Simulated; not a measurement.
# C (Fd-3m, 2 atoms in the cell): energy less the reference against strain, fitted and tested on a withheld row

System: C (Fd-3m, 2 atoms in the cell), 2 C in the cell. From the study “C (Fd-3m, 2 atoms in the cell) under uniaxial strain along [110]”.

Method: DFT LDA, scalar-relativistic, plane waves, PAW; PAW set soft_1. Settings shared by all rows: cutoff 420 eV. The PAW files were made for PBE; the program adapts parts of them to the functional of the run, but their partial waves stay those of PBE, an approximation that was not tested in this session. Only the zone centre was solved, so an instability at another wavevector cannot show here.

Stress is positive in compression; energies are extrapolated to zero smearing, and E0 is that at rest; the edges not held and the atoms are relaxed in each cell.

Computed values, one withheld:

```csv
strain (%),energy less the reference (meV/atom)
-4,35.89
-3,19.76
-2,8.61
-1,2.11
0,0.00
1,2.02
2,7.91
3,17.41
4,?
```

Q: Choose a law, fit it, and give the withheld energy less the reference (strain = 4 %).

**Law.** Counted from rest, the energy starts with the square of the strain, and a cubic term holds the first anharmonic part. In symbols, E = c2 x² + c3 x³, x in %, with energy less the reference in meV/atom.

**Fit.** Least squares on 7 rows gives c2 = 2.0661 and c3 = -0.044063.

```csv
strain (%),computed,fit,computed − fit
-4,35.89,35.878,0.012
-3,19.76,19.785,-0.025
-2,8.61,8.617,-0.007
-1,2.11,2.110,0.000
1,2.02,2.022,-0.002
2,7.91,7.912,-0.002
3,17.41,17.405,0.005
```

The cubic term is negative, so stretching costs less than compression of the same size.

**Prediction.** At strain = 4 % the law predicts 30.238 meV/atom. The computed value is 30.28 meV/atom, 0.042 above the prediction. The row lies beyond the fitted rows, so this is an extrapolation. The miss is 3.9 times the rms residual of the fit, 0.011.

Wall times in the study that this comes from, which may hold more runs than are used here (LDA, C, 2 atoms, cutoff 420 eV), all on 4 threads of Intel Xeon at 2.50GHz (Skylake/Cascade Lake), shared host:

| run | k-mesh | runs | wall time |
| --- | --- | --- | --- |
| cell relaxation | 10×10×10 | 1 | 6.4 s |
| cell relaxation | 12×12×12 | 10 | 5.5 to 34 s each |
| DFPT phonons | 12×12×12 | 9 | 14 to 31 s each |

[Logs are printed without paths, hosts, clocks, repeated set-up lines and the standing remarks that a program may print on its own settings, such as how far it seeks lower states.]

[Hosts, paths, dates, database ids (printed as entryN), source tags and the programs' standing remarks are cut or masked in the printed files.]
